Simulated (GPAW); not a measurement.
# Cu2S (C2/c): the S K absorption edge, part 2 of 3

What does one-electron theory with a core hole give for the S K edge of Cu2S (C2/c)?

GPAW 26.7.0; X-ray absorption from dipole matrix elements to empty bands, plane-wave PAW LDA.

So far. Step 2 (The field without a hole): The mesh shows a gap of only 0.10 eV, so the system is treated as a metal and the core electron is put at the Fermi level (neutral cell). Step 3 (Spectrum without a core hole, S atom 5): Main maxima below 24 eV (height): 4.4 eV (1.90), 7.7 eV (0.97) and 14.4 eV (1.05). A K edge sees empty p states on the absorber.

## (5) Spectrum with XCH, S atom 5

The holes are 6.8 Å apart. In GPAW the data set carries the hole's charge, so charge=0 means a charged cell and charge=-1 a neutral one. The excited electron is kept in the cell, where it fills the lowest empty states and screens the hole. After the field has converged, empty bands are computed with the density fixed and the dipole matrix elements are summed.

xas.py reads:

```python
import numpy as np
from ase import Atoms
from ase.parallel import parprint, paropen
from gpaw import GPAW, PW, FermiDirac, Mixer, MixerDif, setup_paths
from gpaw.test import gen
setup_paths.insert(0, '.')
gen('S', name='fch1s', xcname='LDA', corehole=(1, 0, 1), write_xml=True)
from gpaw.mpi import world
world.barrier()

atoms = Atoms('Cu12S6',
    cell=[[0, 6.77262378, 0],
     [-6.00251006, -3.38631189, 0],
     [1.71862279, -3.38631189, 7.16821458]],
    scaled_positions=[[0.48230577, 0.75, 0.25],
     [0.14897244, 0.08333333, 0.25],
     [0.8156391, 0.41666667, 0.25],
     [0.85102756, 0.91666667, 0.75],
     [0.51769423, 0.25, 0.75],
     [0.1843609, 0.58333333, 0.75],
     [0.16666667, 0.83333333, 0],
     [0.83333333, 0.16666667, 0],
     [0.5, 0.5, 0],
     [0, 0, 0.5],
     [0.66666667, 0.33333333, 0.5],
     [0.33333333, 0.66666667, 0.5],
     [0.13329575, 0.75, 0.25],
     [0.79996242, 0.08333333, 0.25],
     [0.46662908, 0.41666667, 0.25],
     [0.20003758, 0.91666667, 0.75],
     [0.86670425, 0.25, 0.75],
     [0.53337092, 0.58333333, 0.75]],
    pbc=True)
atoms.calc = calc = GPAW(legacy_gpaw=True, mode=PW(430, force_complex_dtype=True), xc='LDA', setups={12: 'fch1s'},
    kpts={'size': (3, 3, 3), 'gamma': True}, occupations=FermiDirac(0.1),
    charge=-1, mixer=Mixer(0.1, 5, 50), maxiter=150,
    convergence={'density': 0.0001, 'eigenstates': 1e-6}, txt='scf.txt')
energy = atoms.get_potential_energy() + calc.get_reference_energy()
ef = calc.get_fermi_level()
out = dict(energy=energy, fermi=ef, forces=atoms.get_forces().tolist())
parprint(f'all-electron energy {energy:.4f} eV, Fermi level {ef:.4f} eV')
ev = np.array([[calc.get_eigenvalues(k, s) for k in range(len(calc.get_ibz_k_points()))] for s in range(calc.get_number_of_spins())])
out['homo'], out['lumo'], out['counts'] = ev[ev < ef].max(), ev[ev > ef].min(), sorted(set((ev < ef).sum((0, 2)).tolist()))
out['filled'] = (ev[:, 0] < ef).sum(1).tolist()

from ase.units import Ha
from gpaw.xas import dipole_matrix_elements
nb = int(calc.get_number_of_electrons() / 2) + 176
top, nb = nb, nb + 8 + nb // 12
nscf = calc.fixed_density(kpts={'size': (4, 4, 4), 'gamma': True}, nbands=nb,
    convergence={'bands': top, 'eigenstates': 5e-3}, maxiter=60, txt='nscf.txt')
cell = atoms.cell.array
ops = [cell.T @ U.T @ np.linalg.inv(cell.T) for U in nscf.wfs.kd.symmetry.op_scc]
E = np.arange(-6, 34, 0.1)
fwhm = np.interp(E, [4, 25], [0.9, 3.5])
Y, X, zero, highest = 0, 0, 1e9, 1e9
for spin in range(nscf.get_number_of_spins()):
    wfs = nscf.wfs
    mine = wfs.bd.get_slice()  # this rank's bands
    A = dipole_matrix_elements(wfs.setups[12])
    eps = np.zeros((wfs.kd.nibzkpts, nb))
    d = np.zeros((3, A.shape[1], wfs.kd.nibzkpts, nb), complex)
    for kpt in wfs.kpt_u:
        if kpt.s == spin and 12 in kpt.P_ani:
            eps[kpt.k, mine] = kpt.eps_n * Ha
            d[:, :, kpt.k, mine] = (kpt.weight * wfs.nspins / 2) ** 0.5 * np.inner(A, kpt.P_ani[12])
    world.sum(eps)
    world.sum(d)
    T = np.einsum('amkn,bmkn->abkn', d, d.conj()).real
    T = sum(np.einsum('ai,ijkn,bj->abkn', R, T, R) for R in ops) / len(ops)
    empty = eps > ef
    zero, highest = min(zero, eps[empty].min()), min(highest, eps[:, top - 1].min())
    lines = [(eps, T, empty)] if spin == 0 else lines + [(eps, T, empty)]
for eps, T, empty in lines:
    f = np.einsum('aakn->akn', T).reshape(3, -1)
    x = eps.ravel() - zero
    w = np.interp(x, E, fwhm) / 2.35482
    g = np.exp(-0.5 * ((E[:, None] - x) / w) ** 2) / (w * (2 * np.pi) ** 0.5)
    Y = Y + (f * empty.ravel()) @ g.T
    X = X + (f * ~empty.ravel()) @ g.T
out.update(E=E.round(2).tolist(), xas=Y.tolist(), xes=X.tolist(), zero=zero, valid=highest - zero, nk=len(eps), nb=nb)
for i in range(0, len(E), 10):
    parprint(f'{E[i]:7.2f}', *(f'{v:10.3e}' for v in Y[:, i]))
import json
with paropen('out.json', 'w') as f:
    json.dump(out, f)
```

Launch:

```console
$ OMP_NUM_THREADS=1 mpirun -n 4 gpaw python xas.py
```

Numbers of over 12 decimals in the logs are rounded to 6 here.

Log:

```text
Input parameters:
  charge: -1
  convergence: {density: 0.0001,
                eigenstates: 1e-06}
  kpts: {gamma: True,
         size: (3, 3, 3)}
  maxiter: 150
  mixer: {backend: pulay,
          beta: 0.1,
          method: separate,
          nmaxold: 5,
          weight: 50}
  mode: {ecut: 430.0,
         force_complex_dtype: True,
         name: pw}
  occupations: {fixmagmom: False,
                name: fermi-dirac,
                width: 0.1}
  setups: {12: fch1s}

Initialize ...

[... PAW data sets ...]

Reference energy: -601875.638364  # eV

Spin-paired calculation

[... convergence settings ...]
Symmetries present (total): 1
  [... symmetry matrices ...]

27 k-points: 3 x 3 x 3 Monkhorst-Pack grid
14 k-points in the irreducible part of the Brillouin zone
       k-points in crystal coordinates                weights
   0:     0.00000000    0.00000000    0.00000000          1/27
   1:     0.00000000    0.00000000    0.33333333          2/27
   2:     0.00000000    0.33333333   -0.33333333          2/27
   3:     0.00000000    0.33333333    0.00000000          2/27
   4:     0.00000000    0.33333333    0.33333333          2/27
   5:     0.33333333   -0.33333333   -0.33333333          2/27
   6:     0.33333333   -0.33333333    0.00000000          2/27
   7:     0.33333333   -0.33333333    0.33333333          2/27
   8:     0.33333333    0.00000000   -0.33333333          2/27
   9:     0.33333333    0.00000000    0.00000000          2/27
          ...
  13:     0.33333333    0.33333333    0.33333333          2/27

Wave functions: Plane wave expansion
  Cutoff energy: 430.000 eV
  Number of coefficients (min, max): 5884, 5912
  Pulay-stress correction: 0.000000 eV/Ang^3 (de/decut=0.000000)
  Using FFTW library
  Wavefunction extrapolation:
    Improved wavefunction reuse through dual PAW basis

Occupation numbers: Fermi-Dirac:
  width: 0.1000  # eV

Eigensolver
   Davidson(niter=2)

Densities:
  Coarse grid: 35*35*40 grid
  Fine grid: 70*70*80 grid
  Total Charge: 0.000000

Density mixing:
  Method: separate
  Backend: pulay
  Linear mixing parameter: 0.1
  old densities: 5
  Width of damping distribution: 1.1
  Damping of long wavelength oscillations: 50

[... Hamiltonian set-up ...]
Number of atoms: 18
Number of atomic orbitals: 132
Number of bands in calculation: 106
Number of valence electrons: 169
Bands to converge: occupied

... initialized

Initializing position-dependent things.

Density initialized from atomic densities
Creating initial wave functions:
  106 bands from LCAO basis set

                       S

            Cu  S    Cu
                    Cu
         S    Cu   Cu   S
             Cu        Cu
            Cu   S    Cu

          S     Cu

         Cu

Atomic positions and initial magnetic moments

Positions:
   0 Cu    -4.072227   -0.119836    1.792054    ( 0.0000,  0.0000,  0.0000)
   1 Cu    -0.070553   -0.119836    1.792054    ( 0.0000,  0.0000,  0.0000)
   2 Cu    -2.071390    3.266475    1.792054    ( 0.0000,  0.0000,  0.0000)
   3 Cu    -4.213334    0.119836    5.376161    ( 0.0000,  0.0000,  0.0000)
   4 Cu    -0.211660    0.119836    5.376161    ( 0.0000,  0.0000,  0.0000)
   5 Cu    -2.212497   -3.266475    5.376161    ( 0.0000,  0.0000,  0.0000)
   6 Cu    -5.002092   -1.693156    0.000000    ( 0.0000,  0.0000,  0.0000)
[...]
15 S     -4.213334   -4.289074    5.376161    ( 0.0000,  0.0000,  0.0000)
  16 S     -0.211660    2.483550    5.376161    ( 0.0000,  0.0000,  0.0000)
  17 S     -2.212497   -0.902762    5.376161    ( 0.0000,  0.0000,  0.0000)

Unit cell:
           periodic     x           y           z      points  spacing
  1. axis:    yes    0.000000    6.772624    0.000000    35     0.1490
  2. axis:    yes   -6.002510   -3.386312    0.000000    35     0.1668
  3. axis:    yes    1.718623   -3.386312    7.168215    40     0.1792

  Lengths:   6.772624   6.891824   8.111971
  Angles:   88.820250 114.673464 119.429488

Effective grid spacing dv^(1/3) = 0.1812

iter:   1  -109.645974
iter:   2   -98.732250   -0.42  -1.19
iter:   3   -95.167878   -0.90  -1.43
iter:   4   -94.898388   -1.87  -1.61
iter:   5   -94.716189   -1.88  -1.68
iter:   6   -94.627292   -1.89  -1.99
iter:   7   -94.538866   -2.90  -2.24
iter:   8   -94.517951   -2.93  -2.78
iter:   9   -94.515063c  -3.65  -2.82
iter:  10   -94.514067c  -4.73  -3.26
iter:  11   -94.513045c  -4.58  -3.39
iter:  12   -94.513016c  -5.11  -3.53
iter:  13   -94.513063c  -5.61  -3.68
iter:  14   -94.513048c  -6.52c -3.85
iter:  15   -94.513019c  -5.92  -3.98
iter:  16   -94.513014c  -6.77c -4.50c

Converged after 16 iterations.

Dipole moment: (-0.347741, -0.063818, -0.320115) |e|*Ang

Energy contributions relative to reference atoms: (reference = -601875.638364)

Kinetic:        -49.778875
Potential:      +24.824106
External:        +0.000000
XC:             -70.472639
Entropy (-ST):   -0.099939
Local:           +0.964363
SIC:             +0.000000
--------------------------
Free energy:    -94.562983
Extrapolated:   -94.513014

Showing only first 2 kpts
 Kpt  Band  Eigenvalues  Occupancy
  0    82      5.57393    1.99969
  0    83      5.69288    1.99898
  0    84      6.19663    1.85455
  0    85      6.68469    0.17652

  1    82      5.56213    1.99972
  1    83      5.73838    1.99840
  1    84      5.82099    1.99634
[...]
Fermi level: 6.45118

No gap
No difference between direct/indirect transitions

Forces in eV/Ang:
  0 Cu    0.00000    0.75441    0.00000
  1 Cu   -0.62111   -0.32487   -0.03724
  2 Cu    0.62111   -0.32487    0.03724
  3 Cu    0.01330   -0.02571    0.01110
  4 Cu   -0.00000   -0.01196   -0.00000
  5 Cu   -0.01330   -0.02571   -0.01110
  6 Cu   -0.27575    0.14063   -0.41501
[...]
15 S    -0.01033   -0.02675   -0.06027
 16 S    -0.00000   -0.03838   -0.00000
 17 S     0.01033   -0.02675    0.06027
Scalar-relativistic atomic LDA calculation for S (Sulfur, Z=16)
Core hole in 1s state (1s occupation: 1.0)
450 radial gridpoints.
|------------------------------------------------|
|------------------------------------------------|
[... the atom generator's iteration count ...]

Energy contributions:
-------------------------
Kinetic:     +307.027779
XC:           -20.036781
Potential:   -593.463960
-------------------------
Total:       -306.472962

state      eigenvalue         ekin         rmax
-----------------------------------------------
1s^1.0 :   -94.587655   125.271961        0.063
2s^2.0 :    -9.346963    20.537295        0.374
2p^6.0 :    -7.528664    20.376522        0.303
3s^2.0 :    -1.141348     3.532854        1.290
3p^4.0 :    -0.722112     2.839097        1.384
-----------------------------------------------
(units: Bohr and Hartree)

Generating PAW setup
Kinetic energy of the core from tauc = 289.375410
Cutoffs:
rc(s)=1.840
rc(p)=1.850
rc(d)=1.700
rc(vbar)=1.720
rc(comp)=1.430
rc(nct)=1.850

Kinetic energy of the core states: 288.605682
Charge: 1.0
Core electrons: 9.0
Valence electrons: 6.0
Pseudo-core charge: 0.024693
Shape function alpha=4.890
Pseudo-electron charge 6.344591
state    eigenvalue         norm
--------------------------------
3s(2) :    -1.141348     1.235204
*s    :    -0.141348
3p(4) :    -0.722112     0.962372
*p    :     0.277888
*d    :     0.000000
--------------------------------

Diagonalizing with gridspacing h=0.050

state   all-electron     PAW
-------------------------------
3s:      -1.141348    -1.142157
3p:      -0.722112    -0.722797
*d:                   -0.153507
*f:                   -0.016109
-------------------------------
all-electron energy -601970.1514 eV, Fermi level 6.4512 eV
[...]
31.00  2.302e-06  2.029e-06  1.977e-06
  32.00  2.313e-06  2.030e-06  2.118e-06
  33.00  2.236e-06  2.035e-06  2.228e-06
```

Run time: 4.8 min. Hardware: 4 MPI ranks of Intel Xeon Platinum 8488C (Sapphire Rapids), shared host; peak memory 0.83 GiB.

The S K spectrum, S atom 5, excited-electron core hole (neutral cell) (energy from the lowest empty level; intensity scaled to a mean of 1 over the first 20 eV; polarised curves are means over the symmetry-equivalent atoms):

| E (eV) | isotropic | ε ∥ x | ε ∥ y | ε ∥ z |
| --- | --- | --- | --- | --- |
| -2.0 | 0.00 | 0.00 | 0.00 | 0.00 |
| -1.4 | 0.00 | 0.00 | 0.00 | 0.00 |
| -0.8 | 0.01 | 0.01 | 0.01 | 0.02 |
| -0.2 | 0.26 | 0.17 | 0.25 | 0.35 |
| 0.4 | 0.82 | 0.61 | 0.88 | 0.97 |
| 1.0 | 1.14 | 0.99 | 1.30 | 1.12 |
| 1.6 | 1.23 | 1.16 | 1.27 | 1.25 |
| 2.2 | 1.43 | 1.34 | 1.53 | 1.42 |
| 2.8 | 1.85 | 1.77 | 2.26 | 1.51 |
| 3.4 | 1.91 | 1.87 | 2.55 | 1.29 |
| 4.0 | 1.80 | 2.11 | 1.80 | 1.50 |
| 4.6 | 1.18 | 1.43 | 0.89 | 1.22 |
| 5.2 | 0.75 | 0.97 | 0.62 | 0.67 |
| 5.8 | 0.74 | 0.95 | 0.67 | 0.60 |
| 6.4 | 0.78 | 0.92 | 0.72 | 0.70 |
| 7.0 | 0.89 | 1.00 | 0.85 | 0.81 |
| 7.6 | 0.92 | 1.01 | 0.88 | 0.88 |
| 8.2 | 0.79 | 0.77 | 0.75 | 0.84 |
| 8.8 | 0.72 | 0.64 | 0.67 | 0.85 |
| 9.4 | 0.74 | 0.65 | 0.60 | 0.98 |
| 10.0 | 0.80 | 0.74 | 0.55 | 1.10 |
| 10.6 | 0.93 | 0.96 | 0.65 | 1.17 |
| 11.2 | 1.08 | 1.18 | 0.84 | 1.21 |
| 11.8 | 1.14 | 1.23 | 0.96 | 1.22 |
| 12.4 | 1.11 | 1.17 | 1.00 | 1.15 |
| 13.0 | 1.04 | 1.09 | 1.01 | 1.01 |
| 13.6 | 0.97 | 1.04 | 1.00 | 0.87 |
| 14.2 | 0.93 | 1.00 | 1.01 | 0.78 |
| 14.8 | 0.91 | 0.98 | 1.02 | 0.74 |
| 15.4 | 0.90 | 0.95 | 1.01 | 0.73 |
| 16.0 | 0.87 | 0.91 | 0.96 | 0.75 |
| 16.6 | 0.83 | 0.85 | 0.88 | 0.77 |
| 17.2 | 0.79 | 0.78 | 0.80 | 0.79 |
| 17.8 | 0.76 | 0.73 | 0.73 | 0.83 |
| 18.4 | 0.76 | 0.71 | 0.70 | 0.88 |
| 19.0 | 0.78 | 0.73 | 0.69 | 0.93 |
| 19.6 | 0.80 | 0.74 | 0.69 | 0.96 |
| 20.2 | 0.81 | 0.75 | 0.70 | 0.97 |
| 20.8 | 0.81 | 0.75 | 0.72 | 0.95 |
| 21.4 | 0.80 | 0.75 | 0.73 | 0.93 |
| 22.0 | 0.80 | 0.75 | 0.73 | 0.91 |
| 22.6 | 0.79 | 0.75 | 0.74 | 0.89 |
| 23.2 | 0.79 | 0.75 | 0.75 | 0.87 |
| 23.8 | 0.80 | 0.76 | 0.78 | 0.85 |
| 24.4 | 0.81 | 0.77 | 0.83 | 0.83 |
| 25.0 | 0.83 | 0.79 | 0.89 | 0.81 |
| 25.6 | 0.84 | 0.80 | 0.93 | 0.78 |
| 26.2 | 0.84 | 0.81 | 0.96 | 0.75 |
| 26.8 | 0.82 | 0.80 | 0.96 | 0.71 |
| 27.4 | 0.80 | 0.79 | 0.93 | 0.67 |
| 28.0 | 0.77 | 0.77 | 0.88 | 0.65 |
| 28.6 | 0.74 | 0.76 | 0.83 | 0.64 |
| 29.2 | 0.72 | 0.76 | 0.78 | 0.64 |
| 29.8 | 0.72 | 0.77 | 0.74 | 0.65 |
| 30.4 | 0.73 | 0.79 | 0.72 | 0.67 |
| 31.0 | 0.74 | 0.81 | 0.72 | 0.70 |

Main maxima below 24 eV (height): 3.1 eV (1.91), 7.4 eV (0.93) and 11.9 eV (1.14). 

The total-energy difference is 2474.95 eV. One term is added: -16.82 eV, since the hole is spin-paired here and a spin-polarised one costs that much less in the free atom (computed apart). The photon energy is then 2458.13 eV. The functional leaves an error in such absolute values: in the free atom LDA prices this hole 9.1 eV below PBE (computed apart), and PBE is itself good to a few eV.

## (6) Spectrum with HCH, S atom 5

The holes are 6.8 Å apart. The data set carries half a charge, which charge=0 leaves uncompensated but for the background. Half a hole is Slater's transition state, a compromise that weakens the attraction. After the field has converged, empty bands are computed with the density fixed and the dipole matrix elements are summed.

Changed against the first core-hole run: core hole from full to half.

xas.py, as its differences from that of step 5:

```diff
@@ -6,3 +6,3 @@
 setup_paths.insert(0, '.')
-gen('S', name='fch1s', xcname='LDA', corehole=(1, 0, 1), write_xml=True)
+gen('S', name='hch1s', xcname='LDA', corehole=(1, 0, 0.5), write_xml=True)
 from gpaw.mpi import world
@@ -33,5 +33,5 @@
     pbc=True)
-atoms.calc = calc = GPAW(legacy_gpaw=True, mode=PW(430, force_complex_dtype=True), xc='LDA', setups={12: 'fch1s'},
+atoms.calc = calc = GPAW(legacy_gpaw=True, mode=PW(430, force_complex_dtype=True), xc='LDA', setups={12: 'hch1s'},
     kpts={'size': (3, 3, 3), 'gamma': True}, occupations=FermiDirac(0.1),
-    charge=-1, mixer=Mixer(0.1, 5, 50), maxiter=150,
+    charge=0, mixer=Mixer(0.1, 5, 50), maxiter=150,
     convergence={'density': 0.0001, 'eigenstates': 1e-6}, txt='scf.txt')
```

Log:

```text
Input parameters:
  convergence: {density: 0.0001,
                eigenstates: 1e-06}
  kpts: {gamma: True,
         size: (3, 3, 3)}
  maxiter: 150
  mixer: {backend: pulay,
          beta: 0.1,
          method: separate,
          nmaxold: 5,
          weight: 50}
  mode: {ecut: 430.0,
         force_complex_dtype: True,
         name: pw}
  occupations: {fixmagmom: False,
                name: fermi-dirac,
[...]
*p    :     0.525881
*d    :     0.000000
--------------------------------

Diagonalizing with gridspacing h=0.050

state   all-electron     PAW
-------------------------------
3s:      -0.872749    -0.873465
3p:      -0.474119    -0.474660
*d:                   -0.023368
*f:                    0.031416
-------------------------------
all-electron energy -603231.5173 eV, Fermi level 5.8063 eV
[...]
32.00  2.512e-06  2.212e-06  2.174e-06
  33.00  2.487e-06  2.210e-06  2.309e-06
[key lines of the parts left out:]
Converged after 15 iterations.
Dipole moment: (-0.167068, -0.053292, -0.142406) |e|*Ang
Free energy:    -91.219701
Fermi level: 5.80634
```

Run time: 4.8 min. Hardware: 4 MPI ranks; peak memory 0.82 GiB; 19 min of CPU time.

| E (eV) | first run | this run |
| --- | --- | --- |
| -2.0 | 0.00 | 0.00 |
| -1.0 | 0.00 | 0.00 |
| 0.0 | 0.44 | 0.19 |
| 1.0 | 1.14 | 0.84 |
| 2.0 | 1.31 | 1.06 |
| 3.0 | 1.91 | 1.48 |
| 4.0 | 1.80 | 1.93 |
| 5.0 | 0.83 | 1.51 |
| 6.0 | 0.75 | 0.84 |
| 7.0 | 0.89 | 0.85 |
| 8.0 | 0.84 | 0.95 |
| 9.0 | 0.72 | 0.77 |
| 10.0 | 0.80 | 0.77 |
| 11.0 | 1.03 | 0.88 |
| 12.0 | 1.14 | 1.09 |
| 13.0 | 1.04 | 1.10 |
| 14.0 | 0.94 | 0.99 |
| 15.0 | 0.91 | 0.94 |
| 16.0 | 0.87 | 0.93 |
| 17.0 | 0.80 | 0.88 |
| 18.0 | 0.76 | 0.80 |
| 19.0 | 0.78 | 0.78 |
| 20.0 | 0.80 | 0.80 |
| 21.0 | 0.80 | 0.80 |
| 22.0 | 0.80 | 0.80 |
| 23.0 | 0.79 | 0.79 |
| 24.0 | 0.80 | 0.79 |
| 25.0 | 0.83 | 0.81 |
| 26.0 | 0.84 | 0.84 |
| 27.0 | 0.82 | 0.84 |
| 28.0 | 0.77 | 0.80 |
| 29.0 | 0.73 | 0.75 |
| 30.0 | 0.72 | 0.72 |
| 31.0 | 0.74 | 0.72 |

The scaled spectrum changes by 20 % r.m.s. A shift of +0.6 eV leaves 6 %. The highest intensity below 16 eV goes from 3.1 eV (1.91) to 4.3 eV (2.00).

(Continued in part 3 of 3.)

[Banner, clock and machine lines of the logs are left out without a mark of their own.]

[Logs are printed without paths, hosts, clocks, repeated set-up lines and the standing remarks that a program may print on its own settings, such as how far it seeks lower states.]

[Hosts, paths, dates, database ids (printed as entryN), source tags and the programs' standing remarks are cut or masked in the printed files.]

[Lists of maxima count a maximum above −3 eV only where it reaches 4 % of the highest in the window and stands out from its surroundings by 2 % of it (1.5 % where it reaches 55 %); shoulders and weaker maxima are passed over, and of the rest the first, up to two pre-edge ones and the few strongest are named.]
